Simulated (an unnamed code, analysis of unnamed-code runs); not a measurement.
# SrAl2S4 (Cccm): the host for defect calculations

Aim: the runs on the perfect crystal SrAl2S4 (Cccm) that a defect calculation needs first.

Method: plane-wave PAW DFT, PBEsol; single point of the host's primitive cell on a dense mesh, in the first sound run; inputs show where later runs differ, in the unnamed code.

## Step 1: The starting structure

The structure is orthorhombic, space group Cccm (No. 66). The conventional cell has a = 5.917 Å, b = 10.367 Å, c = 10.415 Å, α = 90.00°, β = 90.00°, γ = 90.00°. Sr has 8 S at 3.07 to 3.11 Å nearest. Nearest to Al lie 4 S at 2.25 to 2.29 Å. Nearest to S lie 2 Al at 2.25 to 2.29 Å and 2 Sr at 3.07 Å. S has 2 Al at 2.27 Å and 2 Sr at 3.11 Å nearest. Farther neighbours and most contacts between anions are not listed.

## Step 2: Primitive cell on a dense mesh

A dense mesh gives the host's converged energy, against which the supercell's sampling is tested.

dense/input.yaml

```yaml
crystal:
  lattice:
    - [2.9585428158, -5.1834085452, 0.0]
    - [2.9585428158, 5.1834085452, 0.0]
    - [0.0, 0.0, 10.4147745214]
  atoms:
    - { symbol: Sr, position: [0.5, 0.5, 0.25] }
    - { symbol: Sr, position: [0.5, 0.5, 0.75] }
    - { symbol: Al, position: [0.7627812155, 0.2396273629, 0.0] }
    - { symbol: Al, position: [0.2372187845, 0.7603726371, 0.0] }
    - { symbol: Al, position: [0.7603726371, 0.2372187845, 0.5] }
    - { symbol: Al, position: [0.2396273629, 0.7627812155, 0.5] }
    - { symbol: S, position: [0.3527276936, 0.1821343324, 0.0] }
    - { symbol: S, position: [0.6472723064, 0.8178656676, 0.0] }
    - { symbol: S, position: [0.8178656676, 0.6472723064, 0.5] }
    - { symbol: S, position: [0.1821343324, 0.3527276936, 0.5] }
    - { symbol: S, position: [0.5, 0.0, 0.3348619159] }
    - { symbol: S, position: [0.0, 0.5, 0.1651380841] }
    - { symbol: S, position: [0.5, 0.0, 0.6651380841] }
    - { symbol: S, position: [0.0, 0.5, 0.8348619159] }
basis:
  ecutwfc: 280
  xc_grid: 2
hamiltonian:
  xc: pbesol
kpoints:
  mp_grid: { grid: [6, 6, 3] }
scf:
  occupations: { method: fermi_dirac, width: 0.01 }
  max_iter: 80
```

Run with:

```
> dft run input.yaml --threads 4 --pin off --max-ram 7536MiB --backend cpu --events-out ev --progress --plain --runs-dir out
```

Numbers of over 12 decimals in the logs are rounded to 6 here.

Log:

```text
Warning: basis.ecutwfc = 280 eV is below the records' recommended 420 eV, and the density's cutoff is lower with it unless basis.ecutrho_ratio is high enough to keep the records' density cutoff: compare with a run at a higher cutoff
Engine: dft, x86_64-unknown-linux-gnu
Pseudopotentials: kind: paw
Pseudopotential: Sr, paw, valence charge 10, recommended cutoff 420 eV (normal), Sr.paw
Pseudopotential: Al, paw, valence charge 3, recommended cutoff 420 eV (normal), Al.paw
Pseudopotential: S, paw, valence charge 6, recommended cutoff 420 eV (normal), S.paw
Functional definition: PBEsol
  exchange = pbesol_x
  correlation = pbesol_c
Crystal: 14 atoms, lattice volume = 319.428 Å³
Basis set: ecut = 280 eV, 3395 PW (Γ), exchange–correlation on 72×72×120 points (8 copies of the dense FFT grid, shifted against one another)
Bands: 54, of which v1, the nominal top of the filled ones, is band 40 counted from 1 (39 counted from 0)
Symmetry: 8 space group operations
Space group: Cccm (ITA 66), of the structure as read, at distance tolerance 6.8e-5 Å
k-points: 26 of 108
Non-local potential: Sr, projectors of the file, l = 0: 3, l = 1: 2, l = 2: 2
Non-local potential: Al, projectors of the file, l = 0: 2, l = 1: 2, l = 2: 1
Non-local potential: S, projectors of the file, l = 0: 2, l = 1: 2, l = 2: 2
PAW form: soft (Blöchl's): semilocal exchange-correlation on the pseudo side does not see the compensation charge
PAW frozen core: Sr, regenerated for the run's functional, and the local potential with it (the file was generated under x = pbe(κ = 0.804, μ = 0.219515), c = pbe(β = 0.066725))
PAW frozen core: Al, regenerated for the run's functional, and the local potential with it (the file was generated under x = pbe(κ = 0.804, μ = 0.219515), c = pbe(β = 0.066725))
PAW frozen core: S, regenerated for the run's functional, and the local potential with it (the file was generated under x = pbe(κ = 0.804, μ = 0.219515), c = pbe(β = 0.066725))
PAW one-centre angular grid: Sr, 110 points (default); XC on 64 Gauss nodes
PAW one-centre angular grid: Al, 110 points (default); XC on 64 Gauss nodes
PAW one-centre angular grid: S, 110 points (default); XC on 64 Gauss nodes
Initial density: superposition of atomic densities (neutral atoms: chi_scale 0, normalization atom), corrected by the library's trained network
Initial wavefunctions: pseudopotential atomic-orbital guess
Functional: x = pbesol(κ = 0.804, μ = 0.123457), c = pbesol(β = 0.046)
SCF iter   1: F=—  HF=-16181.979595 eV  |F-HF|=—  |Δ(HF+E_count)|=         —  Δρ=3.80e-3  dr2=6.83e-2  ethr=1.77e-3  ⟨swp⟩=9.8  Hψ=7757  notcnv=0  defer=18
preconditioner: auto → Resta (q_TF=auto, 2.166 Å⁻¹)  ε∞=3.5  [insulator: Δε(μ)=3.744 eV  Ē_g=11.374 eV  σ=0.010 eV  W_gap=1.00  n_scr=42 (ndim 8)  ℏωp=18.1 eV  f_vac=0.036  D(μ)=0.00/eV (n_scr^D=0)  ε∞_Penn≈3.5]
SCF iter   2: F=—  HF=-16181.964416 eV  |F-HF|=—  |Δ(HF+E_count)|=   1.52e-2  Δρ=1.58e-3  dr2=1.07e-2  ethr=8.54e-5  ⟨swp⟩=2.5  Hψ=2350  notcnv=0  defer=191
SCF iter   3: F=—  HF=-16181.963691 eV  |F-HF|=—  |Δ(HF+E_count)|=   7.25e-4  Δρ=3.65e-4  dr2=4.05e-4  ethr=1.34e-5  ⟨swp⟩=3.0  Hψ=2176  notcnv=0  defer=61
automatic band count: iteration 3 solves 49 bands in place of 54: the levels show a gap, and the empty bands left out lie too high to hold charge; the band table lists the bands solved (type scf.n_extra_bands for more)
SCF iter   4: F=—  HF=-16181.963843 eV  |F-HF|=—  |Δ(HF+E_count)|=   1.52e-4  Δρ=6.75e-5  dr2=1.74e-5  ethr=5.07e-7  ⟨swp⟩=2.1  Hψ=2104  notcnv=0  defer=61
SCF iter   5: F=—  HF=-16181.963498 eV  |F-HF|=—  |Δ(HF+E_count)|=   3.45e-4  Δρ=1.97e-5  dr2=1.48e-6  ethr=2.18e-8  ⟨swp⟩=2.0  Hψ=2069  notcnv=0  defer=61
SCF iter   6: F=-16181.963502 eV  HF=-16181.963501 eV  |F-HF|=5.17e-7  |Δ(HF+E_count)|=   3.05e-6  Δρ=4.55e-6  dr2=1.65e-7  ethr=3.99e-10  ⟨swp⟩=3.0  Hψ=3318  notcnv=0
SCF 1 converged in 6 iterations: F = -16181.963502 eV  dr2 = 1.65e-7
  greatest PAW one-centre occupation: 0.986 electrons in one spin orbital (limit 2), on the Sr atom at site 1 (counted from 0), in its partial waves of l = 0
SCF converged after 6 iterations
Free energy (F): -16181.963502 eV
Harris-Foulkes:  -16181.963501 eV  (|F-HF|=5.17e-7)
Internal energy: -16181.963502 eV  (E = F + TS)
E sigma→0 (E₀):  -16181.963502 eV
Fermi energy:    6.359277 eV
--- Per-component energies (eV) ---
  E_band       = -245.579300
  E_kinetic    = 1444.662906
  E_local      = -2567.953218  (includes V_loc(G=0)·N_el)
  E_nonlocal   = 676.191735
  E_hartree    = 742.604044
  E_xc         = -1275.098111
  E_vxc        = -1145.515555  (∫ρ·V_xc dr)
  E_paw        = -11782.006747  (= ΣΔE_a)
  E_vpaw       = -138.182263  (= ΣTr[D̂ρ^β])
  E_aug_tail   = -0.000044  (compensation charges beyond the density's cutoff)
  E_ewald      = -3421.204912
  E_core_change = 0.840845  (= ΣΔE_core)
  E_smearing   = -0.000000  (= −TS)
  E_closure    = -0.000000  (closes the sum)
  Σ components = -16181.963502   (vs F -16181.963502, Δ=0.00e0)
```

Run time: 7.9 s. Hardware: 4 threads of Intel Xeon Platinum 8488C (Sapphire Rapids), shared host; peak memory 0.78 GiB; 9.6 s of CPU time.

In the SCF lines HF is the Harris–Foulkes energy and dr2 the Hartree energy of the density residual, in eV; the loop may stop once dr2 is under the threshold and the program's other checks hold. Hψ counts applications of the Hamiltonian.

## Step 3: Self-consistent run

This step: plane-wave PAW DFT, PBEsol; single point of the defect-free supercell, a test of its k-points (unnamed code).

System of this step: SrAl2S4 (Cccm). The cell holds 56 atoms: 8 Sr, 16 Al and 32 S. Cell: a = 14.695 Å, b = 11.978 Å, c = 11.937 Å, α = 75.8°, β = 52.2°, γ = 52.0°.

pristine.sampling/input.yaml

```yaml
crystal:
  lattice:
    - [0.0, 10.3668170904, 10.4147745214]
    - [5.9170856315, 0.0, 10.4147745214]
    - [5.9170856315, 10.3668170904, 0.0]
  atoms:
    - { symbol: Sr, position: [0.375, 0.875, 0.125] }
    - { symbol: Sr, position: [0.375, 0.875, 0.625] }
    - { symbol: Sr, position: [0.875, 0.375, 0.125] }
    - { symbol: Sr, position: [0.875, 0.375, 0.625] }
    - { symbol: Sr, position: [0.125, 0.625, 0.375] }
    - { symbol: Sr, position: [0.125, 0.625, 0.875] }
    - { symbol: Sr, position: [0.625, 0.125, 0.375] }
    - { symbol: Sr, position: [0.625, 0.125, 0.875] }
    - { symbol: Al, position: [0.1186093923, 0.8813906077, 0.1198136814] }
    - { symbol: Al, position: [0.1186093923, 0.8813906077, 0.6198136814] }
    - { symbol: Al, position: [0.6186093923, 0.3813906077, 0.1198136814] }
    - { symbol: Al, position: [0.6186093923, 0.3813906077, 0.6198136814] }
    - { symbol: Al, position: [0.3813906077, 0.6186093923, 0.3801863186] }
    - { symbol: Al, position: [0.3813906077, 0.6186093923, 0.8801863186] }
    - { symbol: Al, position: [0.8813906077, 0.1186093923, 0.3801863186] }
    - { symbol: Al, position: [0.8813906077, 0.1186093923, 0.8801863186] }
    - { symbol: Al, position: [0.3698136814, 0.1301863186, 0.3686093923] }
    - { symbol: Al, position: [0.3698136814, 0.1301863186, 0.8686093923] }
    - { symbol: Al, position: [0.8698136814, 0.6301863186, 0.3686093923] }
    - { symbol: Al, position: [0.8698136814, 0.6301863186, 0.8686093923] }
    - { symbol: Al, position: [0.1301863186, 0.3698136814, 0.1313906077] }
    - { symbol: Al, position: [0.1301863186, 0.3698136814, 0.6313906077] }
    - { symbol: Al, position: [0.6301863186, 0.8698136814, 0.1313906077] }
    - { symbol: Al, position: [0.6301863186, 0.8698136814, 0.6313906077] }
    - { symbol: S, position: [0.3236361532, 0.6763638468, 0.0910671662] }
    - { symbol: S, position: [0.3236361532, 0.6763638468, 0.5910671662] }
    - { symbol: S, position: [0.8236361532, 0.1763638468, 0.0910671662] }
    - { symbol: S, position: [0.8236361532, 0.1763638468, 0.5910671662] }
    - { symbol: S, position: [0.1763638468, 0.8236361532, 0.4089328338] }
    - { symbol: S, position: [0.1763638468, 0.8236361532, 0.9089328338] }
    - { symbol: S, position: [0.6763638468, 0.3236361532, 0.4089328338] }
    - { symbol: S, position: [0.6763638468, 0.3236361532, 0.9089328338] }
    - { symbol: S, position: [0.3410671662, 0.1589328338, 0.0736361532] }
    - { symbol: S, position: [0.3410671662, 0.1589328338, 0.5736361532] }
    - { symbol: S, position: [0.8410671662, 0.6589328338, 0.0736361532] }
    - { symbol: S, position: [0.8410671662, 0.6589328338, 0.5736361532] }
    - { symbol: S, position: [0.1589328338, 0.3410671662, 0.4263638468] }
    - { symbol: S, position: [0.1589328338, 0.3410671662, 0.9263638468] }
    - { symbol: S, position: [0.6589328338, 0.8410671662, 0.4263638468] }
    - { symbol: S, position: [0.6589328338, 0.8410671662, 0.9263638468] }
    - { symbol: S, position: [0.4174309579, 0.9174309579, 0.3325690421] }
    - { symbol: S, position: [0.4174309579, 0.9174309579, 0.8325690421] }
    - { symbol: S, position: [0.9174309579, 0.4174309579, 0.3325690421] }
    - { symbol: S, position: [0.9174309579, 0.4174309579, 0.8325690421] }
    - { symbol: S, position: [0.0825690421, 0.0825690421, 0.1674309579] }
    - { symbol: S, position: [0.0825690421, 0.0825690421, 0.6674309579] }
    - { symbol: S, position: [0.5825690421, 0.5825690421, 0.1674309579] }
    - { symbol: S, position: [0.5825690421, 0.5825690421, 0.6674309579] }
    - { symbol: S, position: [0.0825690421, 0.5825690421, 0.1674309579] }
    - { symbol: S, position: [0.0825690421, 0.5825690421, 0.6674309579] }
    - { symbol: S, position: [0.5825690421, 0.0825690421, 0.1674309579] }
    - { symbol: S, position: [0.5825690421, 0.0825690421, 0.6674309579] }
    - { symbol: S, position: [0.4174309579, 0.4174309579, 0.3325690421] }
    - { symbol: S, position: [0.4174309579, 0.4174309579, 0.8325690421] }
    - { symbol: S, position: [0.9174309579, 0.9174309579, 0.3325690421] }
    - { symbol: S, position: [0.9174309579, 0.9174309579, 0.8325690421] }
basis:
  ecutwfc: 280
  xc_grid: 2
hamiltonian:
  xc: pbesol
kpoints:
  mp_grid: { grid: [1, 1, 1] }
scf:
  occupations: { method: fermi_dirac, width: 0.01 }
  max_iter: 80
```

Log:

```text
[...]
Crystal: 56 atoms, lattice volume = 1277.713 Å³
Basis set: ecut = 280 eV, 13585 PW (Γ), exchange–correlation on 162×144×144 points (8 copies of the dense FFT grid, shifted against one another)
Bands: 216, of which v1, the nominal top of the filled ones, is band 160 counted from 1 (159 counted from 0)
Symmetry: 32 space group operations
[...]
k-points: 1
[...]
SCF iter   1: F=—  HF=-64727.652468 eV  |F-HF|=—  |Δ(HF+E_count)|=         —  Δρ=3.72e-3  dr2=2.56e-1  ethr=1.77e-3  ⟨swp⟩=8.0  Hψ=1104  notcnv=0  defer=19
[...]
SCF iter   6: F=-64727.589166 eV  HF=-64727.589166 eV  |F-HF|=4.70e-7  |Δ(HF+E_count)|=   3.27e-6  Δρ=3.25e-6  dr2=1.98e-7  ethr=3.13e-10  ⟨swp⟩=3.0  Hψ=420  notcnv=0
SCF 1 converged in 6 iterations: F = -64727.589166 eV  dr2 = 1.98e-7
[...]
SCF converged after 6 iterations
Free energy (F): -64727.589166 eV
[...]
Internal energy: -64727.589166 eV  (E = F + TS)
E sigma→0 (E₀):  -64727.589166 eV
Fermi energy:    6.346765 eV
[...]
```

The job ended after 2.1 s (4 threads; peak memory 1 GiB).

This step gave:

```
energy over dense mesh : 0.004729 eV/atom
```

[end of part 1 of 3]

[Logs are printed without paths, hosts, clocks, repeated set-up lines and the standing remarks that a program may print on its own settings, such as how far it seeks lower states.]

[Hosts, paths, dates, database ids (printed as entryN), source tags and the programs' standing remarks are cut or masked in the printed files.]

[Runs of the host that timed out are not shown.]

[For some hosts the program warned that the k-mesh of the response run may be too coarse for force constants and the static dielectric constant; such warnings are not always shown.]
